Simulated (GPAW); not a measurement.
# Angle-resolved view of bilayer T-TiS2, part 3 of 4

How far below the vacuum do the levels of bilayer T-TiS2 lie, and where along the normal do they sit?

GPAW 26.7.0; DFT, PBEsol, PAW datasets of GPAW, plane waves, scalar-relativistic.

So far. Step 2 (The crystal that the slab is cut from): The DOS rests on a finite mesh, so a small value at the Fermi level is uncertain.

## Step 4: Layer-resolved bands, DOS and potential

The main run: bands along the zone's path, each state's share in the top and middle regions, the DOS and the planar potential.

run.py

```python
import json
import numpy as np
from ase import Atoms
from ase.parallel import paropen
from gpaw import GPAW, PW, FermiDirac, Mixer, MixerDif, setup_paths

setup_paths.insert(0, '.')
atoms = Atoms(['S', 'Ti', 'S', 'S', 'Ti', 'S'],
              cell=[[3.412, 0.0, 0.0], [-1.706, 2.954879, 0.0], [0.0, 0.0, 23.5425]],
              scaled_positions=[[0.333334, 0.666668, 0.680564], [-0.0, -0.0, 0.620872], [0.666666, 0.333332, 0.5613], [0.333334, 0.666668, 0.4387], [0.0, 0.0, 0.379128], [0.666666, 0.333332, 0.319436]],
              pbc=(True, True, True))
params = dict(mode=PW(420),
              xc='PBEsol',
              kpts={'size': (12, 12, 1), 'gamma': True},
              occupations=FermiDirac(0.02),
              nbands=-8,
              maxiter=200,
              txt='gs.txt',
              mixer=Mixer(0.05, 8, 80))
atoms.calc = calc = GPAW(**params)
atoms.get_potential_energy()
ef = calc.get_fermi_level()
nk, ns = len(calc.get_ibz_k_points()), calc.get_number_of_spins()
out = dict(free=atoms.get_potential_energy(force_consistent=True), ef=ef, nel=calc.get_number_of_electrons(), cell=atoms.cell[:], frac=atoms.get_scaled_positions(wrap=False),
           eig=[[calc.get_eigenvalues(k, s) for k in range(nk)] for s in range(ns)], forces=atoms.get_forces(apply_constraint=False))
out['v'] = calc.get_electrostatic_potential().mean(axis=(0, 1))
out['site_potential'] = calc.get_atomic_electrostatic_potentials()
dos = calc.dos(shift_fermi_level=False)
e = ef + np.arange(-30, 12, 0.05)
out['e'], out['dos'] = e - ef, dos.raw_dos(e, width=0.12)
kpts = [[0.333333, 0.333333, 0.0], [0.316667, 0.316667, 0.0], [0.3, 0.3, 0.0], [0.283333, 0.283333, 0.0], ..., [0.35, 0.3, 0.0]]  # list cut here
bands = calc.fixed_density(kpts=kpts, symmetry='off', txt='bands.txt', convergence={'bands': -2})
out['band_e'] = [[bands.get_eigenvalues(k, s) for k in range(len(kpts))] for s in range(ns)]
bands.write('bands.gpw', mode='all')
with paropen('out.json', 'w') as f:
    json.dump(out, f, default=lambda a: a.tolist())
```

Run with:

```console
$ gpaw-setup -f PBEsol S > setup.log
$ gpaw-setup -f PBEsol Ti > setup.log
$ OMP_NUM_THREADS=1 mpirun -n 4 gpaw python run.py > run.log
```

Numbers of over 12 decimals in the logs are rounded to 6 here.

The log of the run:

```text
__  _  _
 | _ |_)|_||  |
 |__||  | ||/\| - 26.7.0

units:  Angstrom and eV
cores:  4
OpenMP: True

Versions:

Paths:

Git-hashes:

OMP_NUM_THREADS: 1

Environment variables:
  GPAW_CPUPY:          False
  GPAW_DEBUG:          False
  GPAW_MPI_BACKEND:    cgpaw
  GPAW_MPI_OPTIONS:    None
  GPAW_NO_C_EXTENSION: False
  GPAW_NO_GPU_MPI:     False
  GPAW_TRACE:          False
  GPAW_USE_GPUS:       False

Input parameters:
  mode=PW(ecut=420.0),
  kpts=MonkhorstPack(size=(12, 12, 1), gamma=True),
  maxiter=200,
  mixer=Pulay(name='pulay', nmaxold=8, beta=0.05, weight=80, sigma=0.015, g_ss=None),
  nbands=-8,
  occupations=Occupations(name='fermi-dirac', width=0.02, fixmagmom=False),
  xc=XC(name='PBEsol')

Diagonalizing LCAO Hamiltonian
Converting LCAO to pw mode

         S

       Ti
            S

         S

       Ti
            S

Atoms  # Å, Bohr magnetons
|   | symbol |        x |        y |         z |    initial magnetic moments |
|---|--------|----------|----------|-----------|-----------------------------|
| 0 |      S | 0.000000 | 1.969923 | 16.022178 | ( 0.0000,  0.0000,  0.0000) |
| 1 |     Ti | 0.000000 | 0.000000 | 14.616879 | ( 0.0000,  0.0000,  0.0000) |
| 2 |      S | 1.706000 | 0.984956 | 13.214405 | ( 0.0000,  0.0000,  0.0000) |
| 3 |      S | 0.000000 | 1.969923 | 10.328095 | ( 0.0000,  0.0000,  0.0000) |
| 4 |     Ti | 0.000000 | 0.000000 |  8.925621 | ( 0.0000,  0.0000,  0.0000) |
| 5 |      S | 1.706000 | 0.984956 |  7.520322 | ( 0.0000,  0.0000,  0.0000) |

Unit cell  # Å
| periodic |         x |        y |         z |   lengths |     angles |
|----------|-----------|----------|-----------|-----------|------------|
|      yes |  3.412000 | 0.000000 |  0.000000 |  3.412000 |  90.000000 |
|      yes | -1.706000 | 2.954879 |  0.000000 |  3.412000 |  90.000000 |
|      yes |  0.000000 | 0.000000 | 23.542500 | 23.542500 | 119.999997 |

Number of symmetries: 4
Symmetry operations  # r_c * U_cc + t_c -> r_c
|   | kind |            matrix            |
|---|------|------------------------------|
| 0 |  E   |  1, 0, 0,  0, 1, 0,  0, 0, 1 |
| 1 |  C2  |  1, 0, 0, -1,-1, 0,  0, 0,-1 |
| 2 |  σ   | -1, 0, 0,  1, 1, 0,  0, 0, 1 |
| 3 |  i   | -1, 0, 0,  0,-1, 0,  0, 0,-1 |

BZ-sampling:
  Number of BZ points: 144
  Number of IBZ points: 43

  Monkhorst-Pack size: [12, 12, 1]
  Monkhorst-Pack shift: [0.041667, 0.041667, 0.0]

K-points  # in reciprocal-cell coordinates
|     |                                coordinates |     weight |
|-----|--------------------------------------------|------------|
|   0 | ( -0.00000000,  -0.00000000,   0.00000000) | 0.00694444 |
|   1 | ( -0.00000000,   0.08333333,   0.00000000) | 0.01388889 |
|   2 | ( -0.00000000,   0.16666667,   0.00000000) | 0.01388889 |
|   3 | ( -0.00000000,   0.25000000,   0.00000000) | 0.01388889 |
|   4 | ( -0.00000000,   0.33333333,   0.00000000) | 0.01388889 |
|   5 | ( -0.00000000,   0.41666667,   0.00000000) | 0.01388889 |
|   6 | ( -0.00000000,   0.50000000,   0.00000000) | 0.00694444 |
|   7 | (  0.08333333,  -0.00000000,   0.00000000) | 0.02777778 |
|   8 | (  0.08333333,   0.08333333,   0.00000000) | 0.02777778 |
|   9 | (  0.08333333,   0.16666667,   0.00000000) | 0.02777778 |
| ... |                                            |            |
|  42 | (  0.50000000,   0.50000000,   0.00000000) | 0.01388889 |

Plane wave coefficients: 4662
Cutoff: 420.0 eV

Spin-components: 1 (collinear spins)
Bands:           32
Projectors:      32
Spin-degeneracy: 2
Datatype:        complex128

  Storage: CPU
  Wave functions: 102_132_224 bytes (25_533_056 per core)
  Projectors: 82_982_432 bytes (20_745_608 per core)

Parallelization:
  kpt:    4
  domain: 1
  band:   1

Density:
  Valence electrons: 48.0
  Components: 1
  Grid points: [ 18  18 112]
  Charge: 0.0  # |e|

Potential:
  Grid points: [ 18  18 112]

species:
  S:
    name:    Sulfur
    Z:       16.0
    valence: 6
    core:    10
    charge:  0.0  # [|e|]
    compensation charges:
      type: gauss
      rc: 0.24  # [Å]
      lmax: 2
    cutoffs:
      filter: 1.77  # [Å]
      core: 1.66  # [Å]
    projectors
    | kind |    occ | energy [eV] | rcut [Å] |
    |------|--------|-------------|----------|
    |   3s |  2.000 |     -17.192 |    0.974 |
    |   3p |  4.000 |      -6.978 |    0.979 |
    |    s |        |      10.020 |    0.974 |
    |    p |        |      20.234 |    0.979 |
    |    d |        |       0.000 |    0.900 |

    Using partial waves for S as LCAO basis

  Ti:
    name:    Titanium
    Z:       22.0
    valence: 12
    core:    10
    charge:  0.0  # [|e|]
    compensation charges:
      type: gauss
      rc: 0.38  # [Å]
      lmax: 2
    cutoffs:
      filter: 2.23  # [Å]
      core: 1.02  # [Å]
    projectors
    | kind |    occ | energy [eV] | rcut [Å] |
    |------|--------|-------------|----------|
    |   3s |  2.000 |     -62.441 |    1.270 |
    |   4s |  2.000 |      -4.477 |    1.270 |
    |   3p |  6.000 |     -38.776 |    1.058 |
    |   4p |  0.000 |      -1.449 |    1.058 |
    |   3d |  2.000 |      -4.275 |    1.058 |
    |    d |        |      22.937 |    1.058 |

    Using partial waves for Ti as LCAO basis

Reference energy: -89756.292615  # eV

eigensolver:
  PPCG
  Converge bands: occupied
  niter=2

density mixing:
  Pulay-Mixer
  Linear mixing parameters: 0.05
  Old densities: 8
  Fourier metric: weight=80, sigma=0.015

occupation numbers:
  Fermi-Dirac:
    width: 0.0200  # eV

poisson solver:
  ecut: 3360.0  # eV

xc functional:
  name: PBEsol with 2 nearest neighbor stencil

Initialization done in: 3.233 s

convergence criteria:
- Maximum [total energy] change in last 3 cyles: 0.0005 eV / valence electron
- Maximum integral of absolute [dens]ity change: 0.0001 electrons / valence electron
- Maximum integral of absolute [eigenst]ate change: 4e-08 eV^2 / valence electron
maximum number of iterations: 200

SCF iterations
|iter     |     time |      energy | eigst |  dens |
|---------|----------|-------------|-------|-------|
|iter:   1|       0s |  -41.238414 | +0.13 |       |
|iter:   2|       3s |  -40.774567 | -1.48 | -1.05 |
|iter:   3|       5s |  -39.871784 | -0.82 | -1.12 |
|iter:   4|       7s |  -39.845706 | -1.73 | -1.36 |
|iter:   5|      10s |  -39.660253 | -1.30 | -1.37 |
|iter:   6|      12s |  -39.703806 | -1.69 | -1.66 |
|iter:   7|      14s |  -39.654841 | -2.66 | -1.60 |
|iter:   8|      17s |  -39.641075 | -2.33 | -1.98 |
|iter:   9|      19s |  -39.640573c| -3.85 | -2.69 |
|iter:  10|      22s |  -39.640862c| -4.39 | -2.79 |
|iter:  11|      24s |  -39.640544c| -4.24 | -2.86 |
|iter:  12|      26s |  -39.640556c| -5.31 | -3.63 |
|iter:  13|      29s |  -39.640549c| -5.20 | -3.56 |
|iter:  14|      31s |  -39.640543c| -5.76 | -3.65 |
|iter:  15|      33s |  -39.640543c| -6.97 | -4.17c|
|iter:  16|      35s |  -39.640542c| -7.63c| -4.17c|

Converged in 16 steps
SCF loop duration: 37.223 s (2.326 s/step)
Energy contributions relative to reference atoms: (reference = -89756.292615)

Energy contributions:
  Kinetic:          35.191471
  Coulomb:         -40.817416
  Zero:              0.351206
  External:          0.000000
  Xc:              -34.365074
  Entropy:          -0.001459
  Spinorbit:         0.000000
  ----------------------------
  Free energy:     -39.641272
  Extrapolated:    -39.640542

dipole moment: (-10.947590, -18.961784, 0.000010)  # |e|*Ang

Fermi level: -0.208
Eigenvalues  # (at kpt = [-0.000, -0.000, 0.000])
| band index |      eig [eV] | occ [0-2] |
|------------|---------------|-----------|
|          0 |       -57.627 |     2.000 |
|        ... |               |           |
|         14 |        -3.057 |     2.000 |
|         15 |        -3.057 |     2.000 |
|         16 |        -3.036 |     2.000 |
|         17 |        -3.036 |     2.000 |
|         18 |        -2.078 |     2.000 |
|         19 |        -0.941 |     2.000 |
|         20 |        -0.257 |     1.838 |
|         21 |        -0.257 |     1.838 |
|         22 |        -0.175 |     0.316 |
|         23 |        -0.175 |     0.316 |
|         24 |         0.209 |     0.000 |
|         25 |         0.209 |     0.000 |
|         26 |         0.217 |     0.000 |
|         27 |         0.217 |     0.000 |
|         28 |         0.816 |     0.000 |
|         29 |         1.163 |     0.000 |
|        ... |               |           |
|         31 |         3.417 |     0.000 |

No gap
No difference between direct/indirect transitions

Forces  # eV/Ang
|       x |        y |        z |
|---------|----------|----------|
| 0.00000 |  0.00000 | -0.01813 |  # S    0
| 0.00000 | -0.00000 |  0.00579 |  # Ti   1
| 0.00000 |  0.00000 |  0.00532 |  # S    2
| 0.00000 | -0.00000 | -0.00532 |  # S    3
| 0.00000 |  0.00000 | -0.00579 |  # Ti   4
| 0.00000 | -0.00000 |  0.01813 |  # S    5

Force computation time: 0.241  # s
```

The job ended after 78 s (4 MPI ranks of Intel Xeon Platinum 8488C (Sapphire Rapids), shared host; 5.2 min of CPU time).

This step gave:

* free energy: -39.64 eV
* Fermi energy: -0.2083 eV
* work function, upper face: 5.827 eV
* work function, lower face: 5.827 eV
* DOS at the Fermi level: 0.915 states/eV/cell

A(k,E), total over k along the path and E. Zero: Fermi level.

Values in eV⁻¹, 12 rows by 16 columns, each cell a mean:
```
3.94 3.97 3.59 3.25 3.60 3.53 2.56 3.07 3.49 2.62 2.04 1.99 2.03 2.15 3.10 3.89
0.51 0.62 1.05 1.59 1.87 2.93 5.42 3.96 2.40 2.24 2.04 1.75 1.62 2.05 1.22 0.53
0.19 0.21 0.28 0.61 1.36 3.32 4.28 4.37 2.20 1.16 0.77 0.97 1.08 0.46 0.23 0.19
0.26 0.38 1.48 2.17 3.19 3.18 1.01 1.81 3.50 3.59 3.16 2.37 2.02 0.82 0.35 0.26
2.21 2.59 1.83 2.53 2.56 1.08 1.36 1.18 1.78 1.12 1.80 2.54 2.71 3.69 2.80 2.17
4.66 4.36 4.78 3.45 2.74 2.90 3.91 3.44 2.61 3.73 3.21 3.73 4.35 4.51 4.66 4.71
1.66 2.62 2.28 3.19 2.55 1.93 0.88 1.36 2.40 2.57 2.66 1.72 1.21 1.23 2.27 1.72
5.20 3.82 3.81 2.71 1.94 1.32 1.21 1.25 1.57 2.51 2.84 2.08 1.97 2.06 2.50 5.00
0.78 0.97 0.54 0.36 0.64 1.09 1.16 1.14 0.91 0.45 0.91 2.08 1.87 2.06 2.10 0.91
0.16 0.15 0.13 0.10 0.10 0.13 0.16 0.15 0.11 0.10 0.13 0.31 0.69 0.49 0.23 0.16
0.07 0.07 0.06 0.06 0.05 0.06 0.06 0.06 0.05 0.05 0.06 0.09 0.11 0.10 0.08 0.08
0.05 0.04 0.04 0.04 0.03 0.03 0.03 0.03 0.03 0.04 0.04 0.05 0.05 0.05 0.05 0.05
```
Columns: k along the path (Å⁻¹) from 0 to 2.90; rows upwards: E (eV) from -7.7 to 1.52.

A(k,E), top over k along the path and E. Zero: Fermi level.

Ten even steps from '0' (0.01 eV⁻¹) to '9' (2.57 eV⁻¹), each cell a mean:
```
776655555433223466555555555567
445555445664346521111111113454
000112233359996444321111133100
000000000014841111233343310000
000000001236464211000111000000
000000122463235543210000000000
000013224520002445543222100000
001231133321112321244444531000
234212323101110121012222354432
864455442111221134322333335578
345664344457876434444566777543
113433332331113422332211112311
232124554210001244443211111232
854454332222222223333222233358
344421111111111111122111111243
000000000111111100001321123210
000000000000000000000023221000
000000000000000000000000000000
000000000000000000000000000000
000000000000000000000000000000
000000000000000000000000000000
000000000000000000000000000000
```
Columns: k along the path (Å⁻¹) from 0 to 2.90; rows upwards: E (eV) from -7.7 to 1.52.

A(k,E), middle over k along the path and E. Zero: Fermi level.

Ten even steps from '0' (0.01 eV⁻¹) to '9' (2.45 eV⁻¹), each cell a mean:
```
222233333333333343221100011122
122222233553234311000000001221
000001112235554333211100122000
000000000014951111123333210000
000000001248585211000000000000
000000233584237643210000000000
000014336741013556654332100000
001342244422112421355666632100
345312434101110131112322365433
985556552111111135333333346789
456776454456665435655678888554
124532322331112322322211123521
243114433100000133342221111242
964466421111111112443333333459
677753222111111122244211112466
111100000122222100002432235411
000000000000000000000134431000
000000000000000000000000000000
000000000000000000000000000000
000000000000000000000000000000
000000000000000000000000000000
000000000000000000000000000000
```
Columns: k along the path (Å⁻¹) from 0 to 2.90; rows upwards: E (eV) from -7.7 to 1.52.

Peaks of A(k,E) at the labelled points: for each region the eleven nearest the zero at most, each over 6 % of that point's highest, and the highest may be left out; weight and spread sum the levels within three half widths or 0.3 eV, so near peaks share levels. Peaks of the spectral function, the first 40 of 60 rows:

| point | weight on | E (eV) | A (1/eV) | weight near the peak | rms spread of levels (eV) |
| --- | --- | --- | --- | --- | --- |
| K | total | -4.22 | 8.871 | 6 | 0.13 |
| K | total | -2.5 | 8.209 | 6 | 0.181 |
| K | total | 1.08 | 4.925 | 2 | 0.007 |
| K | top | -4.2 | 2.884 | 1.813 | 0.12 |
| K | top | -2.5 | 2.544 | 1.921 | 0.185 |
| K | top | 1.08 | 2.102 | 0.859 | 0.007 |
| K | middle | -4.34 | 3.57 | 2.374 | 0.134 |
| K | middle | -2.5 | 3.121 | 2.157 | 0.175 |
| K | middle | 1.08 | 0.72 | 0.282 | 0.007 |
| Γ | total | -5.06 | 2.264 | 1 | 0 |
| Γ | total | -4.3 | 2.323 | 1 | 0 |
| Γ | total | -2.84 | 8.585 | 4 | 0.011 |
| Γ | total | -1.88 | 2.464 | 1 | 0 |
| Γ | total | -0.72 | 2.726 | 1 | 0 |
| Γ | total | 0 | 9.036 | 8 | 0.216 |
| Γ | total | 0.42 | 9.671 | 6 | 0.183 |
| Γ | total | 1.02 | 3.165 | 2 | 0.173 |
| Γ | total | 1.36 | 2.805 | 2 | 0.173 |
| Γ | top | -5.06 | 0.719 | 0.314 | 0 |
| Γ | top | -4.3 | 0.896 | 0.39 | 0 |
| Γ | top | -2.84 | 3.065 | 1.429 | 0.011 |
| Γ | top | -1.88 | 0.832 | 0.336 | 0 |
| Γ | top | -0.72 | 0.897 | 0.33 | 0 |
| Γ | top | 0 | 2.653 | 2.829 | 0.211 |
| Γ | top | 0.42 | 4.004 | 2.281 | 0.166 |
| Γ | top | 1.02 | 1.138 | 0.647 | 0.172 |
| Γ | top | 1.36 | 0.859 | 0.647 | 0.172 |
| Γ | middle | -5.06 | 0.826 | 0.372 | 0 |
| Γ | middle | -4.3 | 0.531 | 0.22 | 0 |
| Γ | middle | -2.84 | 2.455 | 1.142 | 0.011 |
| Γ | middle | -1.88 | 0.801 | 0.329 | 0 |
| Γ | middle | -0.72 | 0.932 | 0.339 | 0 |
| Γ | middle | 0 | 3.73 | 2.341 | 0.185 |
| Γ | middle | 0.4 | 1.676 | 2.341 | 0.185 |
| Γ | middle | 1.04 | 0.89 | 0.706 | 0.169 |
| Γ | middle | 1.36 | 1.086 | 0.706 | 0.169 |
| M | total | -5.34 | 4.25 | 2 | 0.024 |
| M | total | -4.32 | 2.643 | 2 | 0.182 |
| M | total | -3.96 | 2.682 | 2 | 0.182 |
| M | total | -2.84 | 7.641 | 4 | 0.064 |

The planar mean, electrostatic potential oscillates, so the rows of the table below give means over windows of 1 Å about each position, cut where the curve ends. Its maxima inside the range that stand out by 2 % of the span (Å: eV): 8.2: -5.57, 9.7: -5.66, 11.8: 4.96, 13.9: -5.66, 15.3: -5.57. Its minima: 7.6: -15.7, 8.9: -14.3, 10.3: -15.9, 13.2: -15.9, 14.6: -14.3, 16.0: -15.7.

From the Fermi level. The planar mean, electrostatic potential by z; means over each step:

z (Å), planar mean, electrostatic potential (eV) and a bar from the least value:
```
        0        5.8 ##############################
        1        5.8 ##############################
        2        5.8 ##############################
        3        5.8 ##############################
        4        5.8 ##############################
        5        5.8 ##############################
        6        5.3 #############################
        7       -4.0 #############
        8       -9.3 ####
        9      -11.4 
       10      -10.4 ##
       11       -1.2 ##################
       12        4.1 ###########################
       13       -9.2 ####
       14       -8.5 #####
       15       -9.7 ###
       16      -10.9 #
       17        2.9 #########################
       18        5.7 ##############################
       19        5.8 ##############################
       20        5.8 ##############################
       21        5.8 ##############################
       22        5.8 ##############################
       23        5.8 ##############################
```

The DOS has structure finer than the step of the table below, so its rows give means over 0.5 eV, whole bins alone (the curve runs from -14.9 to 2.45 eV). Peaks (eV: height): -11.95: 13.7, -3.95: 7.03, -2.75: 16.5, -1.45: 6.39, 0.65: 5.95, 1.55: 12.9.

Table of DOS by E, zero at the Fermi level; means over each step:

E (eV), DOS (states/eV/cell) and a bar:
```
    -14.5        0.0 
    -14.0        0.0 
    -13.5        0.9 ###
    -13.0        1.5 #####
    -12.5        3.2 #########
    -12.0       10.0 #############################
    -11.5        0.4 #
    -11.0        0.0 
    -10.5        0.0 
    -10.0        0.0 
     -9.5        0.0 
     -9.0        0.0 
     -8.5        0.0 
     -8.0        0.0 
     -7.5        0.0 
     -7.0        0.0 
     -6.5        0.0 
     -6.0        0.0 
     -5.5        0.4 #
     -5.0        2.6 #######
     -4.5        5.1 ###############
     -4.0        6.0 ##################
     -3.5        3.6 ##########
     -3.0        8.8 ##########################
     -2.5        7.2 #####################
     -2.0        4.6 #############
     -1.5        5.6 ################
     -1.0        2.7 ########
     -0.5        1.4 ####
      0.0        1.0 ###
      0.5        4.8 ##############
      1.0        3.9 ###########
      1.5       10.3 ##############################
      2.0        4.2 ############
```

Electrostatic potential energy averaged over the atom's compensation charge by atom:

| atom | electrostatic potential energy averaged over the atom's compensation charge (eV) |
| --- | --- |
| S1 | -187 |
| Ti2 | -81 |
| S3 | -187 |
| S4 | -187 |
| Ti5 | -81 |
| S6 | -187 |

States with weight above 0.08 nearest the zero at K of the zone, within the window kept, -5.4 to 1.5 eV (levels that the program groups as degenerate share a row):

| E (eV) | weight, total | weight, top | weight, middle |
| --- | --- | --- | --- |
| -4.38 | 2.00 | 0.41 | 1.18 |
| -4.24 | 1.00 | 0.23 | 0.53 |
| -4.18 | 2.00 | 0.84 | 0.31 |
| -4.00 | 1.00 | 0.32 | 0.36 |
| -2.83 | 1.00 | 0.32 | 0.36 |
| -2.52 | 2.00 | 0.65 | 0.69 |
| -2.51 | 1.00 | 0.24 | 0.51 |
| -2.29 | 2.00 | 0.70 | 0.59 |
| 1.07 | 1.00 | 0.43 | 0.14 |
| 1.08 | 1.00 | 0.43 | 0.14 |

States with weight above 0.08 nearest the zero at Γ of the zone, within the window kept, -5.4 to 1.5 eV (levels that the program groups as degenerate share a row):

| E (eV) | weight, total | weight, top | weight, middle |
| --- | --- | --- | --- |
| -2.85 | 2.00 | 0.71 | 0.58 |
| -2.83 | 2.00 | 0.72 | 0.56 |
| -1.87 | 1.00 | 0.34 | 0.33 |
| -0.73 | 1.00 | 0.33 | 0.34 |
| -0.05 | 2.00 | 0.55 | 0.90 |
| 0.03 | 2.00 | 0.55 | 0.89 |
| 0.42 | 2.00 | 0.87 | 0.27 |
| 0.43 | 2.00 | 0.86 | 0.28 |
| 1.02 | 1.00 | 0.36 | 0.28 |
| 1.37 | 1.00 | 0.29 | 0.43 |

States with weight above 0.08 nearest the zero at M of the zone, within the window kept, -5.4 to 1.5 eV (levels that the program groups as degenerate share a row):

| E (eV) | weight, total | weight, top | weight, middle |
| --- | --- | --- | --- |
| -2.81 | 1.00 | 0.29 | 0.42 |
| -2.72 | 1.00 | 0.33 | 0.34 |
| -2.23 | 1.00 | 0.37 | 0.26 |
| -1.60 | 1.00 | 0.31 | 0.37 |
| -1.53 | 1.00 | 0.31 | 0.38 |
| -1.38 | 1.00 | 0.29 | 0.42 |
| 0.00 | 1.00 | 0.39 | 0.23 |
| 0.15 | 1.00 | 0.32 | 0.35 |
| 1.48 | 1.00 | 0.48 | 0.04 |
| 1.48 | 1.00 | 0.48 | 0.04 |

The largest force component on a free atom is 0.018 eV/Å, so the atoms are at rest for these settings too.

(Continued in part 4 of 4.)

[Logs are printed without paths, hosts, clocks, repeated set-up lines and the standing remarks that a program may print on its own settings, such as how far it seeks lower states.]

[Hosts, paths, dates, database ids (printed as entryN), source tags and the programs' standing remarks are cut or masked in the printed files.]

[Maps of the electrostatic potential energy from the unnamed code leave out the sawtooth potential of an applied field or a dipole correction, so their vacuum need not be flat; work functions include it.]
